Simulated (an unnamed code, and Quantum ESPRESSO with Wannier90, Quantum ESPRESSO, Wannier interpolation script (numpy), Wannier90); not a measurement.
# Ge2Mo in the unnamed code and in Quantum ESPRESSO with Wannier90

Aim: run one cell of Ge2Mo through two programs and see how far the Hall conductivities agree.

Calculated with the unnamed code, and Quantum ESPRESSO with Wannier90; PBEsol, plane waves, spinors with spin–orbit coupling; Wannier interpolation.

Report form: the programs' logs are mostly left out.

## 1. The structure

Symmetry: I4/mmm, No. 139, tetragonal system. The conventional cell has a = 3.320 Å, b = 3.320 Å, c = 8.186 Å, α = 90.00°, β = 90.00°, γ = 90.00°. Nearest to Ge lie 5 Ge at 2.65 to 2.76 Å and 5 Mo at 2.70 to 2.77 Å. Nearest to Mo lie 10 Ge at 2.70 to 2.77 Å. Farther neighbours are not listed.

Coordinates:

```cif
data_structure
_symmetry_space_group_name_H-M 'P 1'
_symmetry_Int_Tables_number 1
_cell_length_a 4.7187
_cell_length_b 4.7187
_cell_length_c 4.7187
_cell_angle_alpha 138.804
_cell_angle_beta 138.804
_cell_angle_gamma 59.675
_cell_volume 45.12
loop_
_atom_site_label
_atom_site_type_symbol
_atom_site_fract_x
_atom_site_fract_y
_atom_site_fract_z
_atom_site_occupancy
Ge1 Ge 0.66167 0.66167 0.00000 1
Ge2 Ge 0.33833 0.33833 0.00000 1
Mo3 Mo 0.00000 0.00000 0.00000 1
```

The cell is taken from the Materials Project. The cell comes from a database of computed structures and need not be a phase that has been made.

## 2. SCF on spinors, the unnamed code

Without spin–orbit coupling the spin Hall conductivity of a non-magnetic crystal vanishes, so the run uses two-component states. It also sets the energy scale for the windows of the Wannier step. A path through the zone is solved too, as a test for the model.

The input, input.yaml:

```yaml
crystal:
  lattice:
    - [-1.6600964644, 1.6600964644, 4.0931896642]
    - [1.6600964644, -1.6600964644, 4.0931896642]
    - [1.6600964644, 1.6600964644, -4.0931896642]
  atoms:
    - { symbol: Ge, position: [0.66167429, 0.66167429, 0.0] }
    - { symbol: Ge, position: [0.33832571, 0.33832571, 0.0] }
    - { symbol: Mo, position: [0.0, 0.0, 0.0] }
kpoints:
  mp_grid: { grid: [9, 9, 9] }
  band_path:
    path:
      - [0.0, 0.0, 0.0]
      - [0.0, 0.0, 0.5]
      - [0.25, 0.25, 0.25]
      - [0.0, 0.5, 0.0]
      - [0.0, 0.0, 0.0]
      - [0.5, 0.5, -0.5]
    npoints: 15
scf:
  occupations: { method: fermi_dirac, width: 0.05 }
  n_extra_bands: 22
  max_iter: 120
hamiltonian:
  xc: pbesol
magnetization:
  noncollinear: true
  spin_orbit: true
output:
  write_bands: true
  eigenvalues: true
checkpoint:
  write: ck
```

Started as:

```console
> dft run input.yaml --threads 4 --pin off --max-ram 9216MiB --backend cpu --events-out ev --progress --plain --runs-dir out
```

Run time: 17 s. Hardware: 4 threads of Arm Neoverse V2, shared host; peak memory 0.73 GiB.

This step gave:

```
Fermi energy : 16.87 eV
```

The run, held to time reversal, converged; its Fermi energy lies at 16.87 eV on this program's zero.

## 3. The Wannier set

Hall sums need up to millions of k-points, far too many to solve directly. Wannier functions carry the Hamiltonian from a coarse mesh to any point. States in the frozen window are kept exactly on the mesh, and the wide outer window gives the s and p orbitals states to project on.

Trial orbitals: Ge 4s, Ge 4p, Mo 5s, Mo 5p and Mo 4d (34 spinor functions). The windows are counted from the Fermi energy of the run before: outer to 40.8 eV above it, frozen to 3.0 eV.

input.yaml, the sections that differ from step 2:

```yaml
kpoints:
  mp_grid: { grid: [9, 9, 9] }
checkpoint:
  read: ck
output:
  wannier:
    kmesh: [6, 6, 6]
    projections:
      - { species: Ge, l: s, shell: 4 }
      - { species: Ge, l: p, shell: 4 }
      - { species: Mo, l: s, shell: 5 }
      - { species: Mo, l: p, shell: 5 }
      - { species: Mo, l: d, shell: 4 }
    seedname: w
    disentanglement:
      window: [3.22, 57.7]
      frozen_window: [3.22, 19.87]
      conv_tol: 1.0e-07
      mix: 1.0
    minimise: true
    conv_tol: 1.0e-05
    max_iter: 1500
    write_tb: true
# crystal, scf, hamiltonian, magnetization: as in step 2
```

Elapsed: 1.8 min, on 4 threads; peak memory 2 GiB.

This step gave:

| Property | Result |
| --- | --- |
| gauge-invariant spread | 31.41 Å² |
| total spread | 39.55 Å² |
| line searches of the spread | 112 |
| subspace iterations | 172 |
| mean miss of frozen states between mesh points | 0.01024 eV |

The run warns that some states missed the solver's threshold; the test on the path below shows whether that reached the model.

## 4. Berry-phase sums

The spin Berry curvature peaks sharply where spin–orbit coupling splits states near the Fermi energy, so the sum is repeated on finer meshes, and a temperature smooths the occupation step.

A script picks the subspace from the projections, lowers the spread by a short descent, and takes spin and orbital operators from the orthonormalised projections. Pairs of states closer than 0.02 eV are damped in the spin and orbital sums (the key broadening serves the optics alone). Meshes are rounded to multiples of the Wannier mesh, and the results are averaged over the point group, which imposes its zeros and equalities. The tops of the windows are set anew from the energies on the Wannier mesh. The key l_leaves_out drops the listed p shells from the orbital operator. 

The input, berry.in:

```
seed = w
model = projections
fermi_energy = 16.86798
temperature = 100
threads = 4
electrons = 14
meshes = 24 24 24  48 48 48  72 72 72
reduce_mesh = true
outer_window = 3.22 57.00
frozen_window = 3.22 19.87
subspace_iterations = 15
spread_steps = 150
start = atomic
l_leaves_out = 6  # p shells of the metals
broadening = 0.1
bands_file = bands.tsv
path = 0 0 0  -0 0 0.5  0.25 0.25 0.25  -0 0.5 0  0 0 0  0.5 0.5 -0.5
check_window = 1.5
```

Started as:

```console
> python berry.py berry.in
```

Run time: 2 min. Hardware: 4 threads; peak memory 2.4 GiB.

Counting electrons on the dense mesh moves the Fermi energy by +25 meV from the typed one; the mesh and smearing of the self-consistent run and the miss of the model all enter. All sums of the script use the moved value.

The model follows the run's bands within 1.5 eV of the Fermi energy to 11 meV r.m.s. and 49 meV at worst, inside the 50 and 400 meV that were set as limits.

On the meshes from coarse to fine the spin Hall component z:xy at 100 K reads -108, -112 and -112 (hbar/e) S/cm. The last step changes it by under 1 %, so at the Fermi energy the sum has settled for this model.

T = 100 K, mesh [72, 72, 72]. The spin Hall conductivity by shift of the Fermi energy, zero at the neutral filling; values in (hbar/e) S/cm:

| shift of the Fermi energy (eV) | z:xy | x:yz | y:zx |
| --- | --- | --- | --- |
| -1.50 | -276 | -505 | -463 |
| -1.40 | -223 | -372 | -356 |
| -1.30 | -196 | -220 | -218 |
| -1.20 | -183 | -175 | -184 |
| -1.10 | -167 | -209 | -226 |
| -1.00 | -151 | -182 | -189 |
| -0.90 | -139 | -156 | -145 |
| -0.80 | -129 | -137 | -116 |
| -0.65 | -110 | -99.2 | -77.5 |
| -0.55 | -90 | -27.3 | -43 |
| -0.45 | -93.6 | -42.2 | -30.6 |
| -0.35 | -144 | -34.5 | -10.9 |
| -0.25 | -139 | -20 | -11.7 |
| -0.15 | -127 | -9.6 | -8.9 |
| -0.05 | -116 | -1.1 | -6.9 |
| 0.00 | -112 | 2.4 | -5.1 |
| 0.05 | -107 | 7.2 | 3.1 |
| 0.15 | -97.3 | 17 | 6.4 |
| 0.25 | -86.1 | 28 | 10.2 |
| 0.35 | -72.7 | 39.6 | 14.1 |
| 0.45 | -29.2 | 60 | 35.3 |
| 0.55 | -71.2 | 51.9 | 30.7 |
| 0.65 | -81.7 | 46.4 | 36.8 |
| 0.80 | -57.2 | 34 | 9.5 |
| 0.90 | -124 | 89.1 | 75.8 |
| 1.00 | -172 | 174 | 169 |
| 1.10 | -194 | 169 | 158 |
| 1.20 | -213 | 154 | 175 |
| 1.30 | -251 | 176 | 218 |
| 1.40 | -242 | 232 | 305 |
| 1.50 | -182 | 340 | 417 |

## 5. The state with spin–orbit coupling, Quantum ESPRESSO

The second program starts from the same cell.

The input, scf.in:

```
&control
  calculation = 'scf', prefix = 'w', outdir = './tmp', pseudo_dir = './pseudo'
/
&system
  ibrav = 0, nat = 3, ntyp = 2
  ecutwfc = 68
  occupations = 'smearing', smearing = 'fd', degauss = 0.003675
  nbnd = 65
  noncolin = .true., lspinorb = .true.
/
&electrons
  conv_thr = 1e-09, mixing_beta = 0.4, mixing_mode = 'plain', electron_maxstep = 100
/
CELL_PARAMETERS angstrom
 -1.66009646 1.66009646 4.09318966
 1.66009646 -1.66009646 4.09318966
 1.66009646 1.66009646 -4.09318966
ATOMIC_SPECIES
 Ge 1.0 Ge.upf
 Mo 1.0 Mo.upf
ATOMIC_POSITIONS crystal
 Ge 0.66167429 0.66167429 0.00000000
 Ge 0.33832571 0.33832571 0.00000000
 Mo 0.00000000 0.00000000 0.00000000
K_POINTS automatic
 9 9 9 0 0 0
```

Started as:

```console
> OMP_NUM_THREADS=1 mpirun -n 4 pw.x -nk 4 -in scf.in > scf.out
```

Read from the output:

| Property | Result |
| --- | --- |
| Fermi energy | 17.95 eV |

The run, held to time reversal, converged; its Fermi energy lies at 17.95 eV on this program's zero.

## 6. States on the Wannier mesh

This interface needs every point of a uniform mesh, without symmetry, and many empty states for the outer window.

The input, nscf.in:

```
&control
  calculation = 'nscf', prefix = 'w', outdir = './tmp', pseudo_dir = './pseudo', verbosity = 'low'
/
&system
  ibrav = 0, nat = 3, ntyp = 2
  ecutwfc = 68
  occupations = 'smearing', smearing = 'fd', degauss = 0.003675
  nbnd = 98
  noncolin = .true., lspinorb = .true.
  nosym = .true., noinv = .true.
/
&electrons
  conv_thr = 1e-09, mixing_beta = 0.4, mixing_mode = 'plain', electron_maxstep = 100, diago_full_acc = .true.
/
CELL_PARAMETERS angstrom
 -1.66009646 1.66009646 4.09318966
 1.66009646 -1.66009646 4.09318966
 1.66009646 1.66009646 -4.09318966
ATOMIC_SPECIES
 Ge 1.0 Ge.upf
 Mo 1.0 Mo.upf
ATOMIC_POSITIONS crystal
 Ge 0.66167429 0.66167429 0.00000000
 Ge 0.33832571 0.33832571 0.00000000
 Mo 0.00000000 0.00000000 0.00000000
K_POINTS crystal
216
 0.0000000000 0.0000000000 0.0000000000 0.00462963
 0.0000000000 0.0000000000 0.1666666667 0.00462963
 0.0000000000 0.0000000000 0.3333333333 0.00462963
 ... (the rest of the uniform mesh)
```

Started as:

```console
> OMP_NUM_THREADS=1 mpirun -n 4 pw.x -nk 4 -in nscf.in > nscf.out
```

## 7. Overlaps, projections and spin matrices

Overlaps between neighbouring points give spreads and the position operator; the spin matrices serve the spin current.

The input, pw2wan.in:

```
&inputpp
  outdir = './tmp', prefix = 'w', seedname = 'w'
  write_mmn = .true., write_amn = .true., write_spn = .true., spn_formatted = .true.
/
```

Started as:

```console
> OMP_NUM_THREADS=1 mpirun -n 4 pw2wannier90.x -in pw2wan.in > pw2wannier90.out
```

## 8. Wannier90

The subspace is chosen for smoothness across the zone with the frozen states kept; with no localisation steps the functions are the projections of the trial orbitals on that subspace.

The input, w.win:

```
num_wann = 34
num_bands = 70
exclude_bands = 1-28
dis_win_max = 48.14
dis_froz_max = 20.95
dis_num_iter = 100
dis_conv_tol = 1e-7
dis_mix_ratio = 0.8
num_iter = 0
conv_tol = 1e-6
conv_window = 4
num_print_cycles = 50
guiding_centres = true
spinors = true
spn_formatted = true
write_u_matrices = true
begin projections
f=0.661674,0.661674,0.000000:s;p
f=0.338326,0.338326,0.000000:s;p
f=0.000000,0.000000,0.000000:s;p;d
end projections
begin unit_cell_cart
ang
 -1.66009646 1.66009646 4.09318966
 1.66009646 -1.66009646 4.09318966
 1.66009646 1.66009646 -4.09318966
end unit_cell_cart
begin atoms_frac
Ge 0.66167429 0.66167429 0.00000000
Ge 0.33832571 0.33832571 0.00000000
Mo 0.00000000 0.00000000 0.00000000
end atoms_frac
mp_grid = 6 6 6
begin kpoints
 0.0000000000 0.0000000000 0.0000000000
 0.0000000000 0.0000000000 0.1666666667
 0.0000000000 0.0000000000 0.3333333333
 ... (the rest of the uniform mesh)
end kpoints
```

Started as:

```console
> OMP_NUM_THREADS=1 mpirun -n 4 wannier90.x w > wannier90.out
```

Wannier90's subspace iteration was stopped at its cap, which is common practice; the check of the interpolation is the first test of the model.

Numbers from this step:

```
gauge-invariant spread : 34.33 Å²
diagonal spread        : 0.002779 Å²
off-diagonal spread    : 25.31 Å²
total spread           : 59.64 Å²
```

Interpolated by postw90 (geninterp) along a path through the zone, the model misses the run's bands near the Fermi energy by 5.4 meV r.m.s. (20 meV at most).

## 9. Sums over the zone

The same sums are made on Wannier90's model.

A script takes Wannier90's subspace and gauge as they are, with no iterations of its own, and reads the exact spin matrices. Pairs of states closer than 0.02 eV are damped in the spin and orbital sums (the key broadening serves the optics alone). Meshes are rounded to multiples of the Wannier mesh, and the results are averaged over the point group, which imposes its zeros and equalities. 

The input, berry.in:

```
seed = w
model = wannier90
reduce_mesh = true
fermi_energy = 17.94542
temperature = 100
threads = 4
electrons = 14
meshes = 24 24 24  48 48 48  72 72 72
outer_window = 4.24 48.14
frozen_window = 4.24 20.95
broadening = 0.2
```

Started as:

```console
> python berry.py berry.in
```

Wall time 48 s (4 threads); peak memory 0.82 GiB; 2.8 min of CPU time.

Counting electrons on the dense mesh moves the Fermi energy by +23 meV from the typed one; the mesh and smearing of the self-consistent run and the miss of the model all enter. All sums of the script use the moved value.

The model follows the run's bands within 1.5 eV of the Fermi energy to 5.4 meV r.m.s. and 20 meV at worst, inside the 50 and 400 meV that were set as limits.

On the meshes from coarse to fine the spin Hall component z:xy at 100 K reads -110, -111 and -112 (hbar/e) S/cm. The last step changes it by about 1 %, so at the Fermi energy the sum has settled for this model.

## 10. Side by side

Potentials: PAW in the unnamed code, norm-conserving in Quantum ESPRESSO. Cutoffs 420 and 925.2 eV, self-consistent meshes 9×9×9 and 9×9×9, smearing 0.05 and 0.05 eV.

| quantity | unnamed code | Quantum ESPRESSO |
| --- | --- | --- |
| spin Hall conductivity ((hbar/e) S/cm) | -112 | -112 |
| miss along the path near the Fermi energy, r.m.s. (eV) | 0.01120 | 0.0054 |

The runs together, line y:zx. The spin Hall conductivity, y:zx by shift of the Fermi energy, zero at the neutral filling; values in (hbar/e) S/cm:

| shift of the Fermi energy (eV) | unnamed code | Quantum ESPRESSO |
| --- | --- | --- |
| -1.50 | -463 | -468 |
| -1.40 | -356 | -366 |
| -1.30 | -218 | -220 |
| -1.20 | -184 | -166 |
| -1.10 | -226 | -219 |
| -1.00 | -189 | -187 |
| -0.90 | -145 | -146 |
| -0.80 | -116 | -116 |
| -0.65 | -77.5 | -80.1 |
| -0.55 | -43 | -47 |
| -0.45 | -30.6 | -30.8 |
| -0.35 | -10.9 | -10.7 |
| -0.25 | -11.7 | -10.5 |
| -0.15 | -8.9 | -9.3 |
| -0.05 | -6.9 | -5.3 |
| 0.00 | -5.1 | -3.1 |
| 0.05 | 3.1 | 1 |
| 0.15 | 6.4 | 8.3 |
| 0.25 | 10.2 | 15.4 |
| 0.35 | 14.1 | 23.9 |
| 0.45 | 35.3 | 52.8 |
| 0.55 | 30.7 | 50 |
| 0.65 | 36.8 | 50.7 |
| 0.80 | 9.5 | 38.3 |
| 0.90 | 75.8 | 95.1 |
| 1.00 | 169 | 174 |
| 1.10 | 158 | 168 |
| 1.20 | 175 | 161 |
| 1.30 | 218 | 194 |
| 1.40 | 305 | 259 |
| 1.50 | 417 | 397 |

## 11. Size in conductance quanta

The volume an atom is 15.04 Å³, and its cube root, d = 2.47 Å, serves as a length scale. One conductance quantum over that length gives (e²/h)/d = 3.874×10⁻⁵ S / 2.47×10⁻⁸ cm = 1568 S/cm. The computed -112 (ħ/e) × S/cm is -0.07 of that. For a sample with a resistivity of 50 μΩ cm (σ = 2×10⁴ S/cm, a value assumed for the example) the spin Hall angle, θ = (2e/ħ) σ_s/σ, would be 2 × -112/20000 = -1.1 %; authors who leave out the factor 2 quote half of that.

## 12. Summary of results

| Quantity | Value |
| --- | --- |
| spin Hall conductivity, the unnamed code | -112 (hbar/e) S/cm |
| spin Hall conductivity, Quantum ESPRESSO | -112 (hbar/e) S/cm |

In words: The spin Hall conductivities, -112 and -112, differ by 0 % of the larger. Over the scan the two curves (y:zx) lie furthest apart at a shift of 1.40 eV (305 against 259), which is 9.9 % of the larger curve's peak. Both models are summed by one script on like meshes, so this tests the states and the Wannier functions, not the sum. The spin operators differ too: projected for the unnamed code, exact for Quantum ESPRESSO. Only the intrinsic part is computed; wherever there are carriers, scattering adds side-jump and skew parts of either sign. The cell comes from a database of computed structures and need not be a phase that has been made.

[Logs and program files are shortened in this print: banners, set-up blocks, solver, clock and traceback lines can be left out without a mark of their own.]

[Logs are printed without paths, hosts, clocks, repeated set-up lines and the standing remarks that a program may print on its own settings, such as how far it seeks lower states.]

[Hosts, paths, dates, database ids (printed as entryN), source tags and the programs' standing remarks are cut or masked in the printed files.]

[Where a cell is said to come from a database of computed structures, the database is the Materials Project.]

[Lattice constants of own cells that a recipe calls measured were typed without a cited source.]

[This study's Quantum ESPRESSO runs used version 7.5.]
